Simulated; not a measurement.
## SF6 (Im-3m): phonon inputs changed

Aim: a phonon run on SF6 (Im-3m) at the usual settings, then tests of other inputs against it.

Calculated with an electronic-structure code; DFT PBEsol, scalar-relativistic, plane waves, PAW.

## 1. The structure

The structure is cubic, space group Im-3m (No. 229). Conventional cell: a = 6.321 Å, b = 6.321 Å, c = 6.321 Å, α = 90.00°, β = 90.00°, γ = 90.00°. Nearest to S lie 6 F at 1.58 Å. F has 1 S at 1.58 Å nearest. Farther neighbours and most contacts between anions are not listed.

Structure file:

```cif
data_structure
_symmetry_space_group_name_H-M 'Im-3m'
_symmetry_Int_Tables_number 229
_cell_length_a 6.3209
_cell_length_b 6.3209
_cell_length_c 6.3209
_cell_angle_alpha 90.000
_cell_angle_beta 90.000
_cell_angle_gamma 90.000
_cell_volume 252.55
loop_
_atom_site_label
_atom_site_type_symbol
_atom_site_symmetry_multiplicity
_atom_site_Wyckoff_symbol
_atom_site_fract_x
_atom_site_fract_y
_atom_site_fract_z
_atom_site_occupancy
S1 S 2 a 0.00000 0.00000 0.00000 1
F1 F 12 e 0.00000 0.00000 0.74972 1
```

## 2. Modes at Γ

The cell comes from relaxations at this level that are not shown. The zone centre is the only wavevector solved here; it holds the modes that light can see, as far as symmetry allows. The response to a homogeneous field gives the Born charges and the dielectric tensor, and its change with displacement the Raman tensors.

The input, input.yaml:

```yaml
crystal:
  lattice:
    - [-3.1604623201, 3.1604623201, 3.1604623201]
    - [3.1604623201, -3.1604623201, 3.1604623201]
    - [3.1604623201, 3.1604623201, -3.1604623201]
  atoms:
    - { symbol: S, position: [0.0, 0.0, 0.0] }
    - { symbol: F, position: [0.7497239877, 0.7497239877, 0.0] }
    - { symbol: F, position: [0.2502760123, 0.2502760123, 0.0] }
    - { symbol: F, position: [0.0, 0.2502760123, 0.2502760123] }
    - { symbol: F, position: [0.0, 0.7497239877, 0.7497239877] }
    - { symbol: F, position: [0.7497239877, 0.0, 0.7497239877] }
    - { symbol: F, position: [0.2502760123, 0.0, 0.2502760123] }
kpoints:
  mp_grid: { grid: [4, 4, 4] }
hamiltonian:
  xc: pbesol
scf:
  occupations: { method: fixed }
output:
  eigenvalues: true
phonons:
  method: dfpt
  dielectric: true
  rigid_motions: translations
  raman: true
```

On the command line:

```sh
$ dft run input.yaml --threads 4 --pin off --max-ram 7168MiB --backend cpu --events-out ev --progress --plain --runs-dir out
```

Numbers of over 12 decimals in the logs are rounded to 6 here.

The program printed:

```text
Engine: dft, x86_64-unknown-linux-gnu
Pseudopotentials: kind: paw
Pseudopotential: S, paw, valence charge 6, recommended cutoff 420 eV (normal), S.paw
Pseudopotential: F, paw, valence charge 7, recommended cutoff 420 eV (normal), F.paw
Functional definition: PBEsol
  exchange = pbesol_x
  correlation = pbesol_c
Crystal: 7 atoms, lattice volume = 126.273 Å³
Basis set: ecut = 420 eV, 2491 PW (Γ), exchange–correlation on 80×80×80 points (8 copies of the dense FFT grid, shifted against one another)
Bands: 31, of which v1, the nominal top of the filled ones, is band 24 counted from 1 (23 counted from 0)
Symmetry: 48 space group operations
k-points: 24 of 64 (irreducible under 2 space group operations, time reversal used)
Non-local potential: S, projectors of the file, l = 0: 2, l = 1: 2, l = 2: 2
Non-local potential: F, projectors of the file, l = 0: 2, l = 1: 2, l = 2: 1
PAW form: soft (Blöchl's): semilocal exchange-correlation on the pseudo side does not see the compensation charge
PAW frozen core: S, regenerated for the run's functional, and the local potential with it (the file was generated under x = pbe(κ = 0.804, μ = 0.219515), c = pbe(β = 0.066725))
PAW frozen core: F, regenerated for the run's functional, and the local potential with it (the file was generated under x = pbe(κ = 0.804, μ = 0.219515), c = pbe(β = 0.066725))
PAW one-centre angular grid: S, 110 points (default); XC on 64 Gauss nodes
PAW one-centre angular grid: F, 110 points (default); XC on 64 Gauss nodes
Initial density: superposition of atomic densities (neutral atoms: chi_scale 0, normalization atom), corrected by the library's trained network
Initial wavefunctions: pseudopotential atomic-orbital guess
Functional: x = pbesol(κ = 0.804, μ = 0.123457), c = pbesol(β = 0.046)
SCF iter   1: F=—  HF=-5683.877121 eV  |F-HF|=—  |Δ(HF+E_count)|=         —  Δρ=1.10e-2  dr2=6.56e-2  ethr=1.77e-3  ⟨swp⟩=4.3  Hψ=3308  notcnv=0  defer=117
preconditioner: auto → Resta (q_TF=auto, 2.322 Å⁻¹)  ε∞=2.4  [insulator: Δε(μ)=6.423 eV  Ē_g=19.019 eV  n_scr=18 (ndim 8)  ℏωp=22.9 eV  f_vac=0.460  ε∞_Penn≈2.4]
SCF iter   2: F=—  HF=-5683.863133 eV  |F-HF|=—  |Δ(HF+E_count)|=   1.40e-2  Δρ=2.88e-3  dr2=4.61e-3  ethr=1.37e-4  ⟨swp⟩=2.2  Hψ=1369  notcnv=0  defer=116
SCF iter   3: F=—  HF=-5683.864574 eV  |F-HF|=—  |Δ(HF+E_count)|=   1.44e-3  Δρ=1.44e-3  dr2=8.23e-4  ethr=9.60e-6  ⟨swp⟩=2.2  Hψ=1115  notcnv=0  defer=118
SCF iter   4: F=—  HF=-5683.864900 eV  |F-HF|=—  |Δ(HF+E_count)|=   3.27e-4  Δρ=1.87e-4  dr2=2.89e-5  ethr=1.71e-6  ⟨swp⟩=2.8  Hψ=1309  notcnv=0  defer=116
SCF iter   5: F=—  HF=-5683.864916 eV  |F-HF|=—  |Δ(HF+E_count)|=   1.58e-5  Δρ=3.91e-5  dr2=1.81e-6  ethr=6.03e-8  ⟨swp⟩=2.2  Hψ=1179  notcnv=0  defer=108
SCF iter   6: F=—  HF=-5683.864916 eV  |F-HF|=—  |Δ(HF+E_count)|=   6.76e-8  Δρ=4.57e-6  dr2=2.05e-8  ethr=3.76e-9  ⟨swp⟩=2.8  Hψ=1356  notcnv=0  defer=90
SCF iter   7: F=—  HF=-5683.864916 eV  |F-HF|=—  |Δ(HF+E_count)|=   3.42e-8  Δρ=9.68e-7  dr2=8.78e-10  ethr=4.27e-11  ⟨swp⟩=2.2  Hψ=1158  notcnv=0  defer=90
SCF iter   8: F=-5683.864916 eV  HF=-5683.864916 eV  |F-HF|=4.73e-11  |Δ(HF+E_count)|=   1.64e-9  Δρ=9.35e-8  dr2=1.14e-11  ethr=1.00e-12  ⟨swp⟩=12.5  Hψ=4990  notcnv=0
SCF 1 converged in 8 iterations: F = -5683.864916 eV  dr2 = 1.14e-11
  greatest PAW one-centre occupation: 0.936 electrons in one spin orbital (limit 2), on the F atom at site 2 (counted from 0), in its partial waves of l = 0
DFPT response loops at Γ: preconditioner auto → none (the input reference at scf.mixing.eps_inf says where Resta's filter doesn't serve); β = 0.50; Broyden in place of MSR1
── the response to a field inside a basis, on 4×4×4 k-points: an SCF that follows is theirs, and a resumed run solves both again ──
Bands: 25, of which v1, the nominal top of the filled ones, is band 24 counted from 1 (23 counted from 0)
k-points: 6 of 64
Initial density: handed on by an earlier stage of this run
Initial wavefunctions: pseudopotential atomic-orbital guess (no wavefunctions were taken with the density)
Eigensolver: Dense (6 Hₖ)
SCF iter   1: F=—  HF=-5683.838061 eV  |F-HF|=—  |Δ(HF+E_count)|=         —  Δρ=4.61e-4  dr2=5.77e-5  ethr=1.00e-1
preconditioner: auto → Resta (q_TF=auto, 2.322 Å⁻¹)  ε∞=3.4  [insulator: Δε(μ)=6.606 eV  Ē_g=14.738 eV  n_scr=18 (ndim 8)  ℏωp=22.9 eV  f_vac=0.460  ε∞_Penn≈3.4]
SCF iter   2: F=—  HF=-5683.838044 eV  |F-HF|=—  |Δ(HF+E_count)|=   1.67e-5  Δρ=1.60e-4  dr2=1.11e-5  ethr=1.20e-7
SCF iter   3: F=—  HF=-5683.838044 eV  |F-HF|=—  |Δ(HF+E_count)|=   1.73e-7  Δρ=6.32e-5  dr2=1.51e-6  ethr=2.32e-8
SCF iter   4: F=—  HF=-5683.838044 eV  |F-HF|=—  |Δ(HF+E_count)|=   1.85e-8  Δρ=8.38e-6  dr2=1.28e-7  ethr=3.15e-9
SCF iter   5: F=—  HF=-5683.838044 eV  |F-HF|=—  |Δ(HF+E_count)|=   2.58e-8  Δρ=2.26e-6  dr2=7.06e-9  ethr=2.66e-10
SCF iter   6: F=-5683.838044 eV  HF=-5683.838044 eV  |F-HF|=2.33e-10  |Δ(HF+E_count)|=   1.69e-9  Δρ=3.03e-7  dr2=9.10e-11  ethr=1.47e-11
SCF 1 converged in 6 iterations: F = -5683.838044 eV  dr2 = 9.10e-11
  greatest PAW one-centre occupation: 0.936 electrons in one spin orbital (limit 2), on the F atom at site 5 (counted from 0), in its partial waves of l = 0
DFPT response loops at Γ: mixed as the last ones told, above
DFPT response loops at Γ: mixed as the last ones told, above
DFPT response loops at Γ: mixed as the last ones told, above
SCF converged after 8 iterations
Free energy (F): -5683.864916 eV
Harris-Foulkes:  -5683.864916 eV  (|F-HF|=4.73e-11)
Internal energy: -5683.864916 eV  (E = F + TS)
E sigma→0 (E₀):  -5683.864916 eV
Fermi energy:    -3.906925 eV
--- Per-component energies (eV) ---
  E_band       = -560.582289
  E_kinetic    = 1354.377981
  E_local      = -5821.156244  (includes V_loc(G=0)·N_el)
  E_nonlocal   = 466.997691
  E_hartree    = 2266.551673
  E_xc         = -565.898721
  E_vxc        = -693.542274  (∫ρ·V_xc dr)
  E_paw        = -1746.123095  (= ΣΔE_a)
  E_vpaw       = -400.375215  (= ΣTr[D̂ρ^β])
  E_aug_tail   = 0.012359  (compensation charges beyond the density's cutoff)
  E_ewald      = -1638.943165
  E_core_change = 0.316605  (= ΣΔE_core)
  E_smearing   = -0.000000  (= −TS)
  E_closure    = -0.000000  (closes the sum)
  Σ components = -5683.864916   (vs F -5683.864916, Δ=0.00e0)
--- Band table (eV; the first three rows and the last of 24) ---
  k-point 0: bands = [... 20 lower, -5.0924, -3.9069, -3.9069, -3.9069, 2.5328, 6.1452, 8.0403, 8.0403, ... 3 higher]
  k-point 1: bands = [... 20 lower, -5.0470, -3.9342, -3.9238, -3.9231, 2.8380, 6.3828, 7.7392, 7.9006, ... 3 higher]
  k-point 2: bands = [... 20 lower, -4.9843, -3.9638, -3.9428, -3.9393, 3.1631, 6.7774, 7.4514, 7.7072, ... 3 higher]
  k-point 23: bands = [... 20 lower, -4.9665, -3.9305, -3.9305, -3.9305, 3.0094, 7.9911, 7.9911, 7.9911, ... 3 higher]
--- Phonons (Γ-DFPT): 3 representative perturbations + reference, on 24 of 64 k-points (Σ response iterations 12) ---
  k mesh reduced under 2 symmetry operations, with k and −k counted as one. Each operation leaves every solved perturbation unchanged. A smaller set is not considered because the run solves the response to a homogeneous field
  ASR residual: 7.807e-5 → 0.000e0 eV/Å²; symmetrization residual: 6.615e-6 eV/Å²
  ASR residual per site (eV/Å²): 1.55e-5 7.81e-5 7.81e-5 7.81e-5 7.81e-5 7.81e-5 7.81e-5
  Γ frequencies (cm⁻¹): -11.30 -11.30 -11.30 0.00 0.00 0.00 322.09 322.09 322.09 488.74 488.74 488.74 570.75 570.75 570.75 600.08 600.08 725.87 863.36 863.36 863.36
  ε∞ (high-frequency dielectric tensor):
        1.577929     0.000000     0.000000
       -0.000000     1.577929    -0.000000
       -0.000000    -0.000000     1.577929
  softest optical mode at Γ: -11.30 cm⁻¹; the repairs (sum rule, projections) moved no ω² at Γ by more than (1.76 cm⁻¹)²
  Born effective charges Z* (e; rows j = field, columns β = displacement):
    site 0:
         3.73797   -0.00000   -0.00000
         0.00000    3.73797   -0.00000
         0.00000   -0.00000    3.73797
    site 1:
        -0.41679    0.00000    0.00000
         0.00000   -0.41679   -0.00000
        -0.00000    0.00000   -1.03541
    site 2:
        -0.41679    0.00000    0.00000
         0.00000   -0.41679    0.00000
         0.00000   -0.00000   -1.03541
    site 3:
        -1.03541    0.00000   -0.00000
        -0.00000   -0.41679    0.00000
        -0.00000    0.00000   -0.41679
    site 4:
        -1.03541    0.00000    0.00000
        -0.00000   -0.41679    0.00000
         0.00000    0.00000   -0.41679
    site 5:
        -0.41679   -0.00000   -0.00000
        -0.00000   -1.03541   -0.00000
        -0.00000   -0.00000   -0.41679
    site 6:
        -0.41679    0.00000   -0.00000
         0.00000   -1.03541   -0.00000
         0.00000   -0.00000   -0.41679
  Z* charge neutrality: 2.387e-5 e pre-enforcement
  k-mesh period / interband length: 21.9 Å / 0.76 Å = 29.00 at k = (0.0000, 0.0000, 0.0000), direct gap 6.440 eV — 14 or more, which is no proof of convergence
  Raman tensors (in the event stream and the table raman_tensors.tsv): an entry may err by 6.8e-3 Å², one of the second-order susceptibility by 9.6e-21 pm/V (basis, points and sum rule); their sum over the sites missed zero by 1.333e-15 Å² ahead of its enforcement
  optical modes at Γ without the LO–TO term, one row a degenerate level:
      ω (cm⁻¹)  modes    IR ((D/Å)²/amu)  static Raman (Å⁴/amu)  depolarisation
        -11.30      3             0.0000                 0.0000               —
        322.09      3             0.0000                 0.0000               —
        488.74      3             0.0000                 6.4893           0.750
        570.75      3             2.4884                 0.0000               —
        600.08      2             0.0000                11.4382           0.750
        725.87      1             0.0000                46.2103           0.000
        863.36      3            38.0185                 0.0000               —
  optical modes at Γ + LO–TO along q̂ = [1.0000, 0.0000, 0.0000]:
      ω (cm⁻¹)  modes    IR ((D/Å)²/amu)  static Raman (Å⁴/amu)  depolarisation
        -11.30      3             0.0000                 0.0000               —
        322.09      3             0.0000                 0.0000               —
        488.74      3             0.0000                 6.4893           0.750
        570.75      2             1.6590                 0.0000               —
        576.58      1             0.4681                 0.0000               —
        600.08      2             0.0000                11.4382           0.750
        725.87      1             0.0000                46.2103           0.000
        863.36      2            25.3457                 0.0000               —
        939.81      1            13.0342                 0.0000               —
  optical modes at Γ + LO–TO along q̂ = [0.0000, 1.0000, 0.0000]:
      ω (cm⁻¹)  modes    IR ((D/Å)²/amu)  static Raman (Å⁴/amu)  depolarisation
        -11.30      3             0.0000                 0.0000               —
        322.09      3             0.0000                 0.0000               —
        488.74      3             0.0000                 6.4893           0.750
        570.75      2             1.6590                 0.0000               —
        576.58      1             0.4681                 0.0000               —
        600.08      2             0.0000                11.4382           0.750
        725.87      1             0.0000                46.2103           0.000
        863.36      2            25.3457                 0.0000               —
        939.81      1            13.0342                 0.0000               —
  optical modes at Γ + LO–TO along q̂ = [0.0000, 0.0000, 1.0000]:
      ω (cm⁻¹)  modes    IR ((D/Å)²/amu)  static Raman (Å⁴/amu)  depolarisation
        -11.30      3             0.0000                 0.0000               —
        322.09      3             0.0000                 0.0000               —
        488.74      3             0.0000                 6.4893           0.750
        570.75      2             1.6590                 0.0000               —
        576.58      1             0.4681                 0.0000               —
        600.08      2             0.0000                11.4382           0.750
        725.87      1             0.0000                46.2103           0.000
        863.36      2            25.3457                 0.0000               —
        939.81      1            13.0342                 0.0000               —
```

Wall time 57 s (4 threads of Intel Xeon Platinum 8488C (Sapphire Rapids), shared host); peak memory 1.5 GiB; 3.2 min of CPU time.

A gap read on the k-mesh alone can miss the band edges.

This step gave:

| Quantity | Value |
| --- | --- |
| gap on the k-mesh | 6.440 eV |
| volume per atom | 18.04 Å³ |
| sum-rule residual before enforcement | 7.81e-5 eV/Å² |
| miss of the charge sum rule | 2.39e-5 e |
| point group | m-3m |
| highest optical mode at the zone centre (no LO-TO term) | 863.4 cm⁻¹ |
| lowest optical zone-centre mode | -11.3 cm⁻¹ |
| mean high-frequency dielectric constant | 1.578 |
| largest Born charge (third of the trace) | 3.738 e |
| top of the zone-centre spectrum with the field | 939.8 cm⁻¹ |

Without the LO-TO term. Patterns of degenerate modes are one choice out of their space. Modes at Γ, with each element's share of the kinetic energy (negative means imaginary):

```tsv
mode	frequency (cm⁻¹)	symmetry	S %	F %
1	-11.3	T1g	0	100
2	-11.3	T1g	0	100
3	-11.3	T1g	0	100
4	0.0	acoustic	22	78
5	0.0	acoustic	22	78
6	0.0	acoustic	22	78
7	322.1	T2u	0	100
8	322.1	T2u	0	100
9	322.1	T2u	0	100
10	488.7	T2g	0	100
11	488.7	T2g	0	100
12	488.7	T2g	0	100
13	570.8	T1u	16	84
14	570.8	T1u	16	84
15	570.8	T1u	16	84
16	600.1	Eg	0	100
17	600.1	Eg	0	100
18	725.9	A1g	0	100
19	863.4	T1u	62	38
20	863.4	T1u	62	38
21	863.4	T1u	62	38
```

Displacements in mode 8 (322.1 cm⁻¹), the largest set to 1:
```
S1   0.00  0.00  0.00
F2  -0.36 -1.00  0.00
F3  -0.36 -1.00  0.00
F4   0.00  1.00  0.63
F5   0.00  1.00  0.63
F6   0.36  0.00 -0.63
F7   0.36  0.00 -0.63
```

Displacements in mode 20 (863.4 cm⁻¹), the largest set to 1:
```
S1   1.00  0.00  0.00
F2  -0.07  0.00  0.00
F3  -0.07  0.00  0.00
F4  -0.71  0.00  0.00
F5  -0.71  0.00  0.00
F6  -0.07  0.00  0.00
F7  -0.07  0.00  0.00
```

Before it was imposed, the acoustic sum rule was missed by 7.8e-5 eV/Å² and the charge sum rule by 2.4e-5 e. Small misses are needed for a sound result but don't prove that mesh and cutoff are converged. The lowest optical mode is imaginary, 11.3i cm⁻¹, so the energy falls along it.

[end of part 1 of 3]

[Logs are printed without paths, hosts, clocks, repeated set-up lines and the standing remarks that a program may print on its own settings, such as how far it seeks lower states.]

[Hosts, paths, dates, database ids (printed as entryN), source tags and the programs' standing remarks are cut or masked in the printed files.]
